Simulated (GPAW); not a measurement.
# TlAg3Te2: optical spectrum from first principles

Aim: the dielectric function of TlAg3Te2, and the optical constants that follow from it.

Method: DFT, PBE, plane-wave PAW (GPAW data sets), scalar-relativistic, RPA, optical limit, in GPAW 26.7.0.

### Step 1. The structure

Symmetry: Cmmm, No. 65, orthorhombic system. The conventional cell has a = 4.600 Å, b = 15.450 Å, c = 4.760 Å, α = 90.00°, β = 90.00°, γ = 90.00°. Nearest to Tl lie 4 Te at 3.06 Å and 4 Ag at 3.31 Å. Te has 6 Ag at 3.00 to 3.44 Å and 2 Tl at 3.06 Å nearest. Nearest to Ag lie 2 Ag at 3.05 Å and 4 Te at 3.44 Å. Nearest to Ag lie 4 Te at 3.00 Å and 4 Tl at 3.31 Å. Farther neighbours and most contacts between anions are not listed.

Coordinates:

```cif
data_structure
_symmetry_space_group_name_H-M 'Cmmm'
_symmetry_Int_Tables_number 65
_cell_length_a 4.6000
_cell_length_b 15.4500
_cell_length_c 4.7600
_cell_angle_alpha 90.000
_cell_angle_beta 90.000
_cell_angle_gamma 90.000
_cell_volume 338.29
loop_
_atom_site_label
_atom_site_type_symbol
_atom_site_symmetry_multiplicity
_atom_site_Wyckoff_symbol
_atom_site_fract_x
_atom_site_fract_y
_atom_site_fract_z
_atom_site_occupancy
Tl1 Tl 2 a 0.00000 0.00000 0.00000 1
Te1 Te 4 j 0.50000 0.62500 0.50000 1
Ag1 Ag 4 i 0.50000 0.81500 0.00000 1
Ag2 Ag 2 c 0.50000 0.00000 0.50000 1
```

### Step 2. Bands for the response

At the fixed density, many empty bands are solved on the mesh of the response, since the spectrum sums over them.

This step: DFT, PBE, plane-wave PAW (GPAW data sets), scalar-relativistic, bands at fixed density (GPAW 26.7.0).

nscf.py

```python
from ase.dft.bandgap import bandgap
from gpaw import GPAW, FermiDirac

calc = GPAW('gs.gpw').fixed_density(kpts={'size': (8, 8, 8), 'gamma': True}, nbands=78, convergence={'bands': 72},
                                    occupations=FermiDirac(0.05), txt='nscf.txt')
print('gap (eV)', bandgap(calc, output=None)[0])
print('direct gap (eV)', bandgap(calc, direct=True, output=None)[0])
calc.write('full.gpw', mode='all')
```

Started as:

```
$ OMP_NUM_THREADS=1 python nscf.py
```

Output:

```text
Diagonalizing LCAO Hamiltonian
Converting LCAO to pw mode
convergence criteria:
- Maximum integral of absolute [eigenst]ate change: 4e-08 eV^2 / valence electron
maximum number of iterations: 150

SCF iterations
|iter     |      energy | eigst |  dens |
|iter:   1||             | +2.70 |       |
|iter:   2||             | +1.44 |       |
|iter:   3||             | +0.66 |       |
|iter:   4||             | -0.20 |       |
|iter:   5||             | -0.84 |       |
|iter:   6||             | -1.42 |       |
|iter:   7||             | -1.94 |       |
|iter:   8||             | -2.41 |       |
|iter:   9||             | -2.87 |       |
|iter:  10||             | -3.36 |       |
|iter:  11||             | -3.85 |       |
|iter:  12||             | -4.39 |       |
|iter:  13||             | -4.92 |       |
|iter:  14||             | -5.44 |       |
|iter:  15||             | -5.93 |       |
|iter:  16||             | -6.43 |       |
|iter:  17||             | -6.90 |       |
|iter:  18||             | -7.36 |       |
|iter:  19||             | -7.73c|       |
SCF steps: 19
  __  _  _
 | _ |_)|_||  |
 |__||  | ||/\| - 26.7.0

Versions:
  Python: 3.12.14
  ASE:    3.29.0
  Numpy:  2.5.5
  Scipy:  1.18.1
  Libxc:  7.0.0

Input parameters:
  mode=PW(ecut=400.0),
  convergence={'bands': 72},
  gpts=array([40, 40, 24]),
  kpts=MonkhorstPack(size=(8, 8, 8), gamma=True),
  maxiter=150,
  nbands=78,
  occupations=Occupations(name='fermi-dirac', width=0.05, fixmagmom=False),
  parallel={},
  xc=XC(name='PBE')

--- standard output ---
gap (eV) 0.0
direct gap (eV) 0.0
```

It took 15 min on 1 thread of Intel Xeon Platinum 8488C (Sapphire Rapids), shared host; peak memory 0.73 GiB.

### Step 3. Dielectric function, RPA

Local fields let the induced charge screen the field inside the cell, which as a rule lowers ε, most along directions where the density is uneven.

This step: DFT, PBE, plane-wave PAW (GPAW data sets), scalar-relativistic, RPA, optical limit (GPAW 26.7.0).

df.py

```python
from gpaw.response.df import DielectricFunction

df = DielectricFunction('full.gpw', frequencies={'type': 'nonlinear', 'domega0': 0.03, 'omega2': 8},
                        ecut=50,
                        eta=0.15,
                        nbands=72,
                        rate=0.2,
                        txt='df.txt')
for direction in ['x', 'y', 'z']:
    df.get_dielectric_function(xc='RPA', direction=direction, filename=f'df_{direction}.csv')
```

Started as:

```
$ OMP_NUM_THREADS=1 python df.py
```

Output:

```text
Using integrator: PointIntegrator
NonLinearFrequencyDescriptor(from 0.000 to 73.623 eV, 511 points)
Nonperiodic BCs:  [False False False]
Using integrator: PointIntegrator
NonLinearFrequencyDescriptor(from 0.000 to 73.623 eV, 511 points)
Nonperiodic BCs:  [False False False]
Using integrator: PointIntegrator

Calculating chi0 body with:
    Ground state adapter containing:
    Number of spins: 1
    Number of kpoints: 512
    Number of irreducible kpoints: 105
    Number of completely occupied states: 36
    Number of partially occupied states: 40

    Linear response parametrization:
    q_c: [0.0, 0.0, 0.0]
    Number of frequency points: 511
    Planewave cutoff: 50.0
    Number of bands: 72
    Number of planewaves: 143
    Broadening (eta): 0.15

Integrating chi0 body.

Symmetries of q_c:
    Direct symmetries (Uq -> q): 8
    Indirect symmetries (TUq -> q): 0
In total 8 allowed symmetries.

105 groups of equivalent kpoints. 79.4921875% reduction.

Integral kind: spectral function

Calculating chi0 optical extensions with:
    Ground state adapter containing:
    Number of spins: 1
    Number of kpoints: 512
    Number of irreducible kpoints: 105
    Number of completely occupied states: 36
    Number of partially occupied states: 40

    Linear response parametrization:
    Number of frequency points: 511
    Planewave cutoff: 50.0
    Number of bands: 72
    Number of planewaves: 143
    Broadening (eta): 0.15
Integrating chi0 head and wings.

Symmetries of q_c:
    Direct symmetries (Uq -> q): 8
    Indirect symmetries (TUq -> q): 0
In total 8 allowed symmetries.

105 groups of equivalent kpoints. 79.4921875% reduction.

Integral kind: spectral function wings

Calculating drude chi0 with:
    Number of frequency points:511
    Plasma frequency decay rate: 0.2 eV

    Ground state adapter containing:
    Number of spins: 1
    Number of kpoints: 512
    Number of irreducible kpoints: 105
    Number of completely occupied states: 36
    Number of partially occupied states: 40

Symmetries of q_c:
    Direct symmetries (Uq -> q): 8
    Indirect symmetries (TUq -> q): 0
In total 8 allowed symmetries.

105 groups of equivalent kpoints. 79.4921875% reduction.

Integral kind: intraband
Plasma frequency:
[[3.97-0.j 0.  +0.j 0.  +0.j]
 [0.  +0.j 2.41-0.j 0.  +0.j]
 [0.  +0.j 0.  +0.j 4.16-0.j]]
```

Wall time 3 min (1 thread); peak memory 0.84 GiB.

The Im ε has structure finer than the step of the table below, so its rows give means over 0.5 eV, whole bins alone (the curve runs from 0.619 to 13.7 eV). Peaks (eV: height): E ∥ x 3.14: 12.2; E ∥ z 1.25: 37.6.

Sum at mesh points, not converged in k. The Im ε by photon energy; means over each step:

| photon energy (eV) | E ∥ x | E ∥ y | E ∥ z |
| --- | --- | --- | --- |
| 1.0 | 16.5 | 39.0 | 32.4 |
| 1.5 | 9.16 | 20.8 | 29.2 |
| 2.0 | 8.42 | 11.3 | 14.0 |
| 2.5 | 9.57 | 6.76 | 11.8 |
| 3.0 | 11.3 | 6.30 | 10.8 |
| 3.5 | 10.4 | 6.18 | 7.72 |
| 4.0 | 9.81 | 6.02 | 7.21 |
| 4.5 | 7.46 | 5.60 | 5.56 |
| 5.0 | 5.62 | 5.64 | 4.43 |
| 5.5 | 4.88 | 4.98 | 3.50 |
| 6.0 | 3.86 | 4.42 | 2.96 |
| 6.5 | 3.09 | 3.24 | 2.27 |
| 7.0 | 2.85 | 2.93 | 1.86 |
| 7.5 | 2.71 | 2.48 | 1.66 |
| 8.0 | 2.03 | 2.22 | 1.63 |
| 8.5 | 1.68 | 1.93 | 1.44 |
| 9.0 | 1.38 | 1.69 | 1.20 |
| 9.5 | 1.27 | 1.31 | 1.04 |
| 10.0 | 1.14 | 1.05 | 0.890 |
| 10.5 | 0.970 | 0.932 | 0.795 |
| 11.0 | 0.846 | 0.907 | 0.724 |
| 11.5 | 0.748 | 0.903 | 0.657 |
| 12.0 | 0.760 | 0.879 | 0.662 |
| 12.5 | 0.728 | 0.867 | 0.646 |
| 13.0 | 0.702 | 0.785 | 0.628 |

Values under 1 per cm are given as 1; sum at mesh points, not converged in k. The absorption coefficient by photon energy:

| photon energy (eV) | E ∥ x (1/cm) | E ∥ y (1/cm) | E ∥ z (1/cm) |
| --- | --- | --- | --- |
| 1.010 | 3.7e5 | 4.4e5 | 3.5e5 |
| 1.486 | 3.2e5 | 5.8e5 | 6.6e5 |
| 1.985 | 3.4e5 | 5.9e5 | 6.5e5 |
| 2.508 | 4.4e5 | 5.5e5 | 6.6e5 |
| 3.018 | 6.2e5 | 5.3e5 | 8.2e5 |
| 3.510 | 7.9e5 | 5.8e5 | 8.5e5 |
| 3.980 | 9.2e5 | 6.8e5 | 9.4e5 |
| 4.516 | 1.1e6 | 7.4e5 | 1.0e6 |
| 4.981 | 1.0e6 | 8.8e5 | 1.0e6 |
| 5.515 | 1.1e6 | 9.4e5 | 1.0e6 |
| 6.021 | 1.1e6 | 1.1e6 | 1.0e6 |
| 6.494 | 1.0e6 | 1.0e6 | 1.0e6 |
| 6.985 | 1.1e6 | 1.0e6 | 9.8e5 |
| 7.496 | 1.1e6 | 1.0e6 | 9.4e5 |
| 8.026 | 1.1e6 | 1.1e6 | 9.3e5 |
| 8.516 | 1.1e6 | 1.1e6 | 9.7e5 |
| 9.023 | 1.0e6 | 1.1e6 | 9.3e5 |
| 9.483 | 9.9e5 | 1.0e6 | 8.9e5 |
| 10.026 | 9.9e5 | 9.2e5 | 8.4e5 |
| 10.519 | 9.2e5 | 8.3e5 | 7.7e5 |
| 11.029 | 8.6e5 | 7.9e5 | 7.3e5 |
| 11.479 | 7.8e5 | 7.8e5 | 6.5e5 |
| 12.023 | 7.4e5 | 7.7e5 | 6.3e5 |
| 12.504 | 7.3e5 | 8.0e5 | 6.1e5 |
| 13.000 | 7.0e5 | 7.7e5 | 6.0e5 |
| 13.512 | 6.8e5 | 7.2e5 | 6.0e5 |

Sum at mesh points, not converged in k. Reflectivity at normal incidence against photon energy; read off at these points:

| photon energy (eV) | E ∥ x (%) | E ∥ y (%) | E ∥ z (%) |
| --- | --- | --- | --- |
| 1.00 | 64.2 | 63.2 | 57.1 |
| 1.50 | 40.5 | 62.2 | 64.6 |
| 2.00 | 33.9 | 54.0 | 57.0 |
| 2.50 | 35.7 | 44.9 | 48.1 |
| 3.00 | 39.5 | 32.8 | 49.7 |
| 3.50 | 41.7 | 31.3 | 50.3 |
| 4.00 | 43.3 | 32.9 | 47.2 |
| 4.38 | 48.4 | 32.1 | 49.8 |
| 4.50 | 47.9 | 31.5 | 49.4 |
| 5.00 | 43.7 | 34.4 | 48.9 |
| 5.50 | 42.9 | 34.5 | 47.9 |
| 6.00 | 43.7 | 39.9 | 46.1 |
| 6.50 | 39.5 | 36.2 | 46.5 |
| 7.00 | 37.8 | 35.1 | 42.5 |
| 7.50 | 38.2 | 33.8 | 37.8 |
| 7.91 | 42.4 | 33.5 | 33.1 |
| 8.00 | 41.9 | 33.9 | 32.5 |
| 8.50 | 39.6 | 33.1 | 35.3 |
| 9.00 | 36.3 | 33.5 | 34.6 |
| 9.50 | 32.9 | 35.1 | 32.1 |
| 10.00 | 32.3 | 30.6 | 30.2 |
| 10.50 | 29.7 | 25.2 | 25.1 |
| 11.00 | 26.8 | 20.0 | 22.6 |
| 11.50 | 22.4 | 17.1 | 17.0 |
| 12.00 | 16.7 | 15.8 | 13.5 |
| 12.50 | 15.4 | 15.1 | 11.5 |
| 13.00 | 12.8 | 13.9 | 9.80 |
| 13.50 | 10.6 | 11.9 | 7.68 |

Sum at mesh points, not converged in k. Loss function −Im 1/ε at q → 0 against energy loss; read off at these points:

| energy loss (eV) | E ∥ x | E ∥ y | E ∥ z |
| --- | --- | --- | --- |
| 1.00 | 0.0475 | 0.0259 | 0.0294 |
| 1.50 | 0.108 | 0.0427 | 0.0310 |
| 2.00 | 0.0955 | 0.0743 | 0.0622 |
| 2.50 | 0.0862 | 0.134 | 0.0832 |
| 3.00 | 0.0767 | 0.149 | 0.0851 |
| 3.50 | 0.0968 | 0.162 | 0.111 |
| 4.00 | 0.101 | 0.165 | 0.116 |
| 4.50 | 0.118 | 0.181 | 0.134 |
| 5.00 | 0.154 | 0.172 | 0.156 |
| 5.50 | 0.171 | 0.198 | 0.187 |
| 6.00 | 0.197 | 0.197 | 0.217 |
| 6.50 | 0.260 | 0.272 | 0.258 |
| 7.00 | 0.285 | 0.292 | 0.334 |
| 7.50 | 0.285 | 0.350 | 0.427 |
| 8.00 | 0.327 | 0.374 | 0.492 |
| 8.50 | 0.396 | 0.426 | 0.516 |
| 9.00 | 0.526 | 0.471 | 0.622 |
| 9.50 | 0.621 | 0.560 | 0.759 |
| 10.00 | 0.679 | 0.776 | 0.927 |
| 10.50 | 0.853 | 0.994 | 1.17 |
| 11.00 | 1.05 | 1.09 | 1.35 |
| 11.50 | 1.31 | 1.12 | 1.54 |
| 12.00 | 1.30 | 1.15 | 1.45 |
| 12.50 | 1.36 | 1.13 | 1.41 |
| 12.67 | 1.38 | 1.19 | 1.37 |
| 13.00 | 1.35 | 1.23 | 1.34 |
| 13.43 | 1.28 | 1.29 | 1.17 |
| 13.50 | 1.26 | 1.28 | 1.15 |

Sum at mesh points, not converged in k. Table of Im ε, E ∥ x by photon energy; read off at these points:

| photon energy (eV) | without local fields | with local fields |
| --- | --- | --- |
| 1.00 | 15.5 | 15.3 |
| 1.50 | 9.69 | 9.26 |
| 2.00 | 9.45 | 8.65 |
| 2.50 | 10.8 | 9.56 |
| 3.00 | 13.6 | 11.5 |
| 3.14 | 14.3 | 12.2 |
| 3.50 | 11.9 | 10.3 |
| 4.00 | 11.2 | 9.81 |
| 4.50 | 7.79 | 7.24 |
| 5.00 | 6.35 | 5.62 |
| 5.50 | 5.57 | 4.94 |
| 6.00 | 4.24 | 3.85 |
| 6.50 | 3.52 | 3.02 |
| 7.00 | 3.22 | 2.82 |
| 7.50 | 2.93 | 2.78 |
| 8.00 | 1.99 | 1.98 |
| 8.50 | 1.69 | 1.70 |
| 9.00 | 1.45 | 1.35 |
| 9.50 | 1.43 | 1.25 |
| 10.00 | 1.30 | 1.15 |
| 10.50 | 1.03 | 0.973 |
| 11.00 | 0.952 | 0.847 |
| 11.50 | 0.844 | 0.738 |
| 12.00 | 0.858 | 0.769 |
| 12.50 | 0.793 | 0.729 |
| 13.00 | 0.755 | 0.702 |
| 13.50 | 0.738 | 0.704 |

From ε follow the optical constants at some laser and lamp lines:

| wavelength (nm) | n x | k x | R (%) x | 1/α x | n y | k y | R (%) y | 1/α y |
| --- | --- | --- | --- | --- | --- | --- | --- | --- |
| 1064 | 1.97 | 2.958 | 55.1 | 29 nm | 3.88 | 4.272 | 63.1 | 20 nm |
| 800 | 2.17 | 2.040 | 38.9 | 31 nm | 2.54 | 3.769 | 62.0 | 17 nm |
| 633 | 2.59 | 1.661 | 33.8 | 30 nm | 2.08 | 2.911 | 53.7 | 17 nm |
| 532 | 2.81 | 1.683 | 35.2 | 25 nm | 1.60 | 2.464 | 50.1 | 17 nm |
| 450 | 2.77 | 1.761 | 36.0 | 20 nm | 1.60 | 1.725 | 34.3 | 21 nm |
| 405 | 2.84 | 2.093 | 40.6 | 15 nm | 1.94 | 1.769 | 34.1 | 18 nm |
| 308 | 2.13 | 2.298 | 43.5 | 11 nm | 1.77 | 1.702 | 33.0 | 14 nm |

In reflection the computed colour is faintly yellow: x = 0.327, y = 0.343, luminous reflectivity 46 %.

### Step 4. Summary of results

**Reading.** At this level (PBE, RPA) TlAg3Te2 is a metal. The mesh is too coarse to trust the carriers' weight, the reflectivity or the colour to better than tens of per cent. In reflection the computed colour is faintly yellow: x = 0.327, y = 0.343, luminous reflectivity 46 %. The carriers' damping of 0.2 eV is typed, not computed; it shapes the response at the lowest energies. Spin-orbit coupling is left out although heavy atoms are present. The curves end at 14 eV, about where the summed bands run out. In this version of GPAW the matrix elements of the optical limit are incomplete, which can lower ε − 1 by up to a tenth where first-row anions or d states rule, and shift it by more in d metals. GPAW's carrier term has the form −ωp²/(ω + i·rate)², which damps like twice the rate and fails at low energy, so the curves leave the lowest energies out. The sum runs over mesh points 0.18 Å⁻¹ apart with no interpolation, so peaks are partly noise of the mesh, and the Drude plasma energy, a sum over the Fermi surface, isn't converged.

[Machine, clock and banner lines and Python warnings are left out of the logs.]

[Logs are printed without paths, hosts, clocks, repeated set-up lines and the standing remarks that a program may print on its own settings, such as how far it seeks lower states.]

[Hosts, paths, dates, database ids (printed as entryN), source tags and the programs' standing remarks are cut or masked in the printed files.]
